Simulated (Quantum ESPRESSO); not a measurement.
# LiF: deformation potentials from strained cells, part 2 of 3

Aim: how do the band edges of LiF move and split under small strains? The cell was relaxed beforehand at this level; its volume lies 5.3 % under that of the starting entry.

Quantum ESPRESSO 7.5; DFT LDA, scalar-relativistic, plane waves, PseudoDojo stringent norm-conserving pseudopotentials.

So far. Step 2 (Ground state): At this level the gap is 7.87 eV on the k-mesh of the self-consistent run, which can miss the band edges. Step 3 (Curvature at the band edges): The refined gap is 7.873 eV, within a few meV of the value on the ground-state mesh.

**9. Strained cell: along x, +1 %**

bands.in

```
&CONTROL
  verbosity = 'high'
  calculation   = 'bands'
  prefix        = 'x'
  outdir        = './tmp'
  pseudo_dir    = './pseudo'
/
&SYSTEM
  nbnd = 17
  ibrav       = 0
  nat         = 4
  ntyp        = 2
  ecutwfc     = 96.0
  occupations = 'fixed'
/
&ELECTRONS
  diago_full_acc = .true.
  diago_thr_init = 1.0d-9
  conv_thr         = 1.0d-10
  mixing_beta      = 0.7
  electron_maxstep = 100
/
ATOMIC_SPECIES
 Li      6.9400  Li.upf
 F      18.9984  F.upf
CELL_PARAMETERS angstrom
     3.059215906    0.000000000    0.000000000
    -1.529607953    2.623127416    0.000000000
     0.000000000    0.000000000    4.648956486
ATOMIC_POSITIONS crystal
 Li     0.332594382   0.665188765   0.384790208
 Li     0.667405618   0.334811235   0.884790208
 F      0.332492074   0.664984149   0.990207792
 F      0.667507926   0.335015851   0.490207792
K_POINTS crystal
 2
   0.000000000  0.000000000  0.000000000 1
   0.000000000  0.000000000  0.000000000 1
```

Launch:

```bash
> OMP_NUM_THREADS=1 mpirun -n 4 pw.x -nk 4 -in bands.in > bands.out
```

What it wrote:

```text
[banner, memory and clock lines left out]
Program PWSCF v.7.5

     Atomic positions and unit cell read from directory:
     ./tmp/x.save/

     Message from routine setup:
     using ibrav=0 with symmetry is DISCOURAGED, use correct ibrav instead

     Message from routine divide_et_impera:
     suboptimal parallelization: some nodes have no k-points

     G-vector sticks info

     bravais-lattice index     =            0
     lattice parameter (alat)  =       5.7811  a.u.
     unit-cell volume          =     251.7570 (a.u.)^3
     number of atoms/cell      =            4
[...]
Davidson diagonalization with overlap

     Computing kpt #:     1  of     1 on this pool

     ethr =  1.00E-09,  avg # of iterations = 21.0

     End of band structure calculation

          k = 0.0000 0.0000 0.0000 (  4009 PWs)   bands (ev):

   -40.0063 -39.9396 -19.9696 -19.6654  -3.3562  -1.5142  -1.4712  -1.1134
    -1.0855  -0.8442   6.9613  11.3956  14.8241  17.4198  17.5666  18.6537
    18.7367

          k = 0.0000 0.0000 0.0000 (  4009 PWs)   bands (ev):

   -40.0063 -39.9396 -19.9696 -19.6654  -3.3562  -1.5142  -1.4712  -1.1134
    -1.0855  -0.8442   6.9613  11.3956  14.8241  17.4198  17.5666  18.6537
    18.7367

     XML data file, pseudopotentials, collected wavefunctions
```

It took 1.2 s on 4 MPI ranks of Arm Neoverse V1, shared host; peak memory 0.31 GiB.

From the highest filled level of the list; bands 1 to 10 are filled. Levels at the listed points:

```
k1  k2  k3  band 8 (eV)  band 9 (eV)  band 10 (eV)  band 11 (eV)  band 12 (eV)  band 13 (eV)
 0   0   0      -0.2692      -0.2414             0         7.806         12.24         15.67
 0   0   0      -0.2692      -0.2414             0         7.806         12.24         15.67
```

**10. Ground state of the strained cell: along x, -1 %**

The same strain reversed: the difference of the two runs gives the linear term.

The cell differs from the one that the last finished run ended in (a 3.059 → 2.999 Å, b 3.037 → 3.021 Å, γ 120.2 → 119.8°).

relax.in

```
&CONTROL
  calculation   = 'relax'
  prefix        = 'x'
  outdir        = './tmp'
  pseudo_dir    = './pseudo'
  tprnfor       = .true.
  tstress       = .true.
  forc_conv_thr = 1.5d-04
  etot_conv_thr = 1.0d-06
  nstep         = 40
/
&SYSTEM
  ibrav       = 0
  nat         = 4
  ntyp        = 2
  ecutwfc     = 96.0
  occupations = 'fixed'
  nbnd        = 12
/
&ELECTRONS
  conv_thr         = 1.0d-10
  mixing_beta      = 0.7
  electron_maxstep = 100
/
&IONS
/
ATOMIC_SPECIES
 Li      6.9400  Li.upf
 F      18.9984  F.upf
CELL_PARAMETERS angstrom
     2.998637373    0.000000000    0.000000000
    -1.499318686    2.623127416    0.000000000
     0.000000000    0.000000000    4.648956486
ATOMIC_POSITIONS crystal
 Li     0.333333333   0.666666667   0.384222858
 Li     0.666666667   0.333333333   0.884222858
 F      0.333333333   0.666666667   0.990775142
 F      0.666666667   0.333333333   0.490775142
K_POINTS automatic
 6 6 4 0 0 0
```

Launch:

```bash
> OMP_NUM_THREADS=1 mpirun -n 4 pw.x -nk 4 -in relax.in > relax.out
```

What it wrote:

```text
[banner, memory and clock lines left out]
Program PWSCF v.7.5

     Message from routine setup:
     using ibrav=0 with symmetry is DISCOURAGED, use correct ibrav instead

     G-vector sticks info

     bravais-lattice index     =            0
     lattice parameter (alat)  =       5.6666  a.u.
     unit-cell volume          =     246.7717 (a.u.)^3
     number of atoms/cell      =            4
     number of atomic types    =            2
     number of electrons       =        20.00
[...]
bfgs converged in   6 scf cycles and   5 bfgs steps
     (criteria: energy <  1.0E-06 Ry, force <  1.5E-04 Ry/Bohr)

     End of BFGS Geometry Optimization

     Final energy             =    -127.7051088445 Ry

     File ./tmp/x.bfgs deleted, as requested
Begin final coordinates

ATOMIC_POSITIONS (crystal)
[...]
F                0.3341792796        0.6683585601        0.9913476632
F                0.6658207204        0.3316414399        0.4913476632
End final coordinates

     XML data file, charge density, pseudopotentials, collected wavefunctions
[key lines of the parts left out:]
!    total energy              =    -127.70510884 Ry
convergence has been achieved in   4 iterations
```

Wall time 27 s (4 MPI ranks); peak memory 0.31 GiB.

Step by step:

```
step  energy less that of the first step (eV)  largest force (eV/Å)
   1                                   0.0000                0.0461
   2                                  -0.0001                0.0376
   3                                  -0.0003                0.0283
   4                                  -0.0004                0.0145
   5                                  -0.0004                0.0034
   6                                  -0.0004                0.0029
```

The relaxed structure:

```cif
data_structure
_symmetry_space_group_name_H-M 'P 1'
_symmetry_Int_Tables_number 1
_cell_length_a 2.9986
_cell_length_b 3.0214
_cell_length_c 4.6490
_cell_angle_alpha 90.000
_cell_angle_beta 90.000
_cell_angle_gamma 119.751
_cell_volume 36.57
loop_
_atom_site_label
_atom_site_type_symbol
_atom_site_fract_x
_atom_site_fract_y
_atom_site_fract_z
_atom_site_occupancy
Li1 Li 0.33408 0.66817 0.38365 1
Li2 Li 0.66592 0.33183 0.88365 1
F3 F 0.33418 0.66836 0.99135 1
F4 F 0.66582 0.33164 0.49135 1
```

From the first step to the last the energy fell by 0.000 eV, and the largest move was 0.005 Å (F3 and 1 other atom alike).

**11. Strained cell: along x, -1 %**

Changes to bands.in since step 9:

```diff
@@ -26,10 +26,10 @@
 CELL_PARAMETERS angstrom
-     3.059215906    0.000000000    0.000000000
-    -1.529607953    2.623127416    0.000000000
+     2.998637373    0.000000000    0.000000000
+    -1.499318686    2.623127416    0.000000000
      0.000000000    0.000000000    4.648956486
 ATOMIC_POSITIONS crystal
- Li     0.332594382   0.665188765   0.384790208
- Li     0.667405618   0.334811235   0.884790208
- F      0.332492074   0.664984149   0.990207792
- F      0.667507926   0.335015851   0.490207792
+ Li     0.334082774   0.668165549   0.383650337
+ Li     0.665917226   0.331834451   0.883650337
+ F      0.334179280   0.668358560   0.991347663
+ F      0.665820720   0.331641440   0.491347663
 K_POINTS crystal
```

Launch:

```bash
> OMP_NUM_THREADS=1 mpirun -n 4 pw.x -nk 4 -in bands.in > bands.out
```

What it wrote:

```text
[banner, memory and clock lines left out]
Program PWSCF v.7.5

     Atomic positions and unit cell read from directory:
     ./tmp/x.save/

     Message from routine setup:
     using ibrav=0 with symmetry is DISCOURAGED, use correct ibrav instead

     Message from routine divide_et_impera:
     suboptimal parallelization: some nodes have no k-points

     G-vector sticks info

     bravais-lattice index     =            0
     lattice parameter (alat)  =       5.6666  a.u.
     unit-cell volume          =     246.7717 (a.u.)^3
     number of atoms/cell      =            4
[...]
Davidson diagonalization with overlap

     Computing kpt #:     1  of     1 on this pool

     ethr =  1.00E-09,  avg # of iterations = 18.0

     End of band structure calculation

          k = 0.0000 0.0000 0.0000 (  3909 PWs)   bands (ev):

   -39.8237 -39.7525 -19.8673 -19.5687  -3.2790  -1.3754  -1.3292  -0.9777
    -0.9472  -0.7313   7.2108  11.6037  15.1122  17.7957  17.9443  19.0488
    19.1378

          k = 0.0000 0.0000 0.0000 (  3909 PWs)   bands (ev):

   -39.8237 -39.7525 -19.8673 -19.5687  -3.2790  -1.3754  -1.3292  -0.9777
    -0.9472  -0.7313   7.2108  11.6037  15.1122  17.7957  17.9443  19.0488
    19.1378

     XML data file, pseudopotentials, collected wavefunctions
```

The job ended after 1.1 s (4 MPI ranks; peak memory 0.31 GiB; 4.2 s of CPU time).

From the highest filled level of the list; bands 1 to 10 are filled. Levels at the listed points:

```
k1  k2  k3  band 8 (eV)  band 9 (eV)  band 10 (eV)  band 11 (eV)  band 12 (eV)  band 13 (eV)
 0   0   0      -0.2464       -0.216             0         7.942         12.34         15.84
 0   0   0      -0.2464       -0.216             0         7.942         12.34         15.84
```

**12. Ground state of the strained cell: along z, +1 %**

A stretch along z gives the potentials and stresses for that axis.

The cell differs from the one that the last finished run ended in (a 2.999 → 3.029 Å, b 3.021 → 3.029 Å, c 4.649 → 4.695 Å, γ 119.8 → 120.0°).

Changes to relax.in since step 10:

```diff
@@ -30,5 +30,5 @@
 CELL_PARAMETERS angstrom
-     2.998637373    0.000000000    0.000000000
-    -1.499318686    2.623127416    0.000000000
-     0.000000000    0.000000000    4.648956486
+     3.028926639    0.000000000    0.000000000
+    -1.514463319    2.623127416    0.000000000
+     0.000000000    0.000000000    4.695446051
 ATOMIC_POSITIONS crystal
```

Launch:

```bash
> OMP_NUM_THREADS=1 mpirun -n 4 pw.x -nk 4 -in relax.in > relax.out
```

What it wrote:

```text
[banner, memory and clock lines left out]
Program PWSCF v.7.5

     Message from routine setup:
     using ibrav=0 with symmetry is DISCOURAGED, use correct ibrav instead

     G-vector sticks info

     bravais-lattice index     =            0
     lattice parameter (alat)  =       5.7238  a.u.
     unit-cell volume          =     251.7570 (a.u.)^3
     number of atoms/cell      =            4
     number of atomic types    =            2
     number of electrons       =        20.00
[...]
bfgs converged in   7 scf cycles and   6 bfgs steps
     (criteria: energy <  1.0E-06 Ry, force <  1.5E-04 Ry/Bohr)

     End of BFGS Geometry Optimization

     Final energy             =    -127.7051404000 Ry

     File ./tmp/x.bfgs deleted, as requested
Begin final coordinates

ATOMIC_POSITIONS (crystal)
[...]
F                0.3333333330        0.6666666670        0.9922479875
F                0.6666666670        0.3333333330        0.4922479875
End final coordinates

     XML data file, charge density, pseudopotentials, collected wavefunctions
[key lines of the parts left out:]
!    total energy              =    -127.70514040 Ry
convergence has been achieved in   2 iterations
```

Run time: 19 s. Hardware: 4 MPI ranks; peak memory 0.31 GiB.

**13. Strained cell: along z, +1 %**

bands.in

```
&CONTROL
  verbosity = 'high'
  calculation   = 'bands'
  prefix        = 'x'
  outdir        = './tmp'
  pseudo_dir    = './pseudo'
/
&SYSTEM
  nbnd = 17
  ibrav       = 0
  nat         = 4
  ntyp        = 2
  ecutwfc     = 96.0
  occupations = 'fixed'
/
&ELECTRONS
  diago_full_acc = .true.
  diago_thr_init = 1.0d-9
  conv_thr         = 1.0d-10
  mixing_beta      = 0.7
  electron_maxstep = 100
/
ATOMIC_SPECIES
 Li      6.9400  Li.upf
 F      18.9984  F.upf
CELL_PARAMETERS angstrom
     3.028926639    0.000000000    0.000000000
    -1.514463319    2.623127416    0.000000000
     0.000000000    0.000000000    4.695446051
ATOMIC_POSITIONS crystal
 Li     0.333333333   0.666666667   0.382750012
 Li     0.666666667   0.333333333   0.882750012
 F      0.333333333   0.666666667   0.992247988
 F      0.666666667   0.333333333   0.492247988
K_POINTS crystal
 2
   0.000000000  0.000000000  0.000000000 1
   0.000000000  0.000000000  0.000000000 1
```

Launch:

```bash
> OMP_NUM_THREADS=1 mpirun -n 4 pw.x -nk 4 -in bands.in > bands.out
```

What it wrote:

```text
[banner, memory and clock lines left out]
Program PWSCF v.7.5

     Atomic positions and unit cell read from directory:
     ./tmp/x.save/

     Message from routine setup:
     using ibrav=0 with symmetry is DISCOURAGED, use correct ibrav instead

     Message from routine divide_et_impera:
     suboptimal parallelization: some nodes have no k-points

     G-vector sticks info

     bravais-lattice index     =            0
     lattice parameter (alat)  =       5.7238  a.u.
     unit-cell volume          =     251.7570 (a.u.)^3
     number of atoms/cell      =            4
[...]
Davidson diagonalization with overlap

     Computing kpt #:     1  of     1 on this pool

     ethr =  1.00E-09,  avg # of iterations = 19.0

     End of band structure calculation

          k = 0.0000 0.0000 0.0000 (  3993 PWs)   bands (ev):

   -40.0013 -39.9366 -19.9699 -19.6891  -3.3419  -1.4610  -1.4610  -1.0888
    -1.0888  -0.8836   6.9601  11.2986  14.7433  17.6260  17.6260  18.8088
    18.8088

          k = 0.0000 0.0000 0.0000 (  3993 PWs)   bands (ev):

   -40.0013 -39.9366 -19.9699 -19.6891  -3.3419  -1.4610  -1.4610  -1.0888
    -1.0888  -0.8836   6.9601  11.2986  14.7433  17.6260  17.6260  18.8088
    18.8088

     XML data file, pseudopotentials, collected wavefunctions
```

Wall time 1.1 s (4 MPI ranks); peak memory 0.31 GiB.

From the highest filled level of the list; bands 1 to 10 are filled. Levels at the listed points:

```
k1  k2  k3  band 8 (eV)  band 9 (eV)  band 10 (eV)  band 11 (eV)  band 12 (eV)  band 13 (eV)
 0   0   0      -0.2052      -0.2052             0         7.844         12.18         15.63
 0   0   0      -0.2052      -0.2052             0         7.844         12.18         15.63
```

**14. Ground state of the strained cell: along z, -1 %**

The same strain reversed: the difference of the two runs gives the linear term.

The cell differs from the one that the last finished run ended in (c 4.695 → 4.602 Å).

Changes to relax.in since step 12:

```diff
@@ -32,3 +32,3 @@
     -1.514463319    2.623127416    0.000000000
-     0.000000000    0.000000000    4.695446051
+     0.000000000    0.000000000    4.602466921
 ATOMIC_POSITIONS crystal
```

Launch:

```bash
> OMP_NUM_THREADS=1 mpirun -n 4 pw.x -nk 4 -in relax.in > relax.out
```

What it wrote:

```text
[banner, memory and clock lines left out]
Program PWSCF v.7.5

     Message from routine setup:
     using ibrav=0 with symmetry is DISCOURAGED, use correct ibrav instead

     G-vector sticks info

     bravais-lattice index     =            0
     lattice parameter (alat)  =       5.7238  a.u.
     unit-cell volume          =     246.7717 (a.u.)^3
     number of atoms/cell      =            4
     number of atomic types    =            2
     number of electrons       =        20.00
[...]
bfgs converged in   6 scf cycles and   5 bfgs steps
     (criteria: energy <  1.0E-06 Ry, force <  1.5E-04 Ry/Bohr)

     End of BFGS Geometry Optimization

     Final energy             =    -127.7051368654 Ry

     File ./tmp/x.bfgs deleted, as requested
Begin final coordinates

ATOMIC_POSITIONS (crystal)
[...]
F                0.3333333330        0.6666666670        0.9891905161
F                0.6666666670        0.3333333330        0.4891905161
End final coordinates

     XML data file, charge density, pseudopotentials, collected wavefunctions
[key lines of the parts left out:]
!    total energy              =    -127.70513687 Ry
convergence has been achieved in   5 iterations
```

Run time: 18 s. Hardware: 4 MPI ranks; peak memory 0.31 GiB.

(Continued in part 3 of 3.)

[Launcher and loader lines and one remark on files are left out of these logs.]

[Logs are printed without paths, hosts, clocks, repeated set-up lines and the standing remarks that a program may print on its own settings, such as how far it seeks lower states.]

[Hosts, paths, dates, database ids (printed as entryN), source tags and the programs' standing remarks are cut or masked in the printed files.]
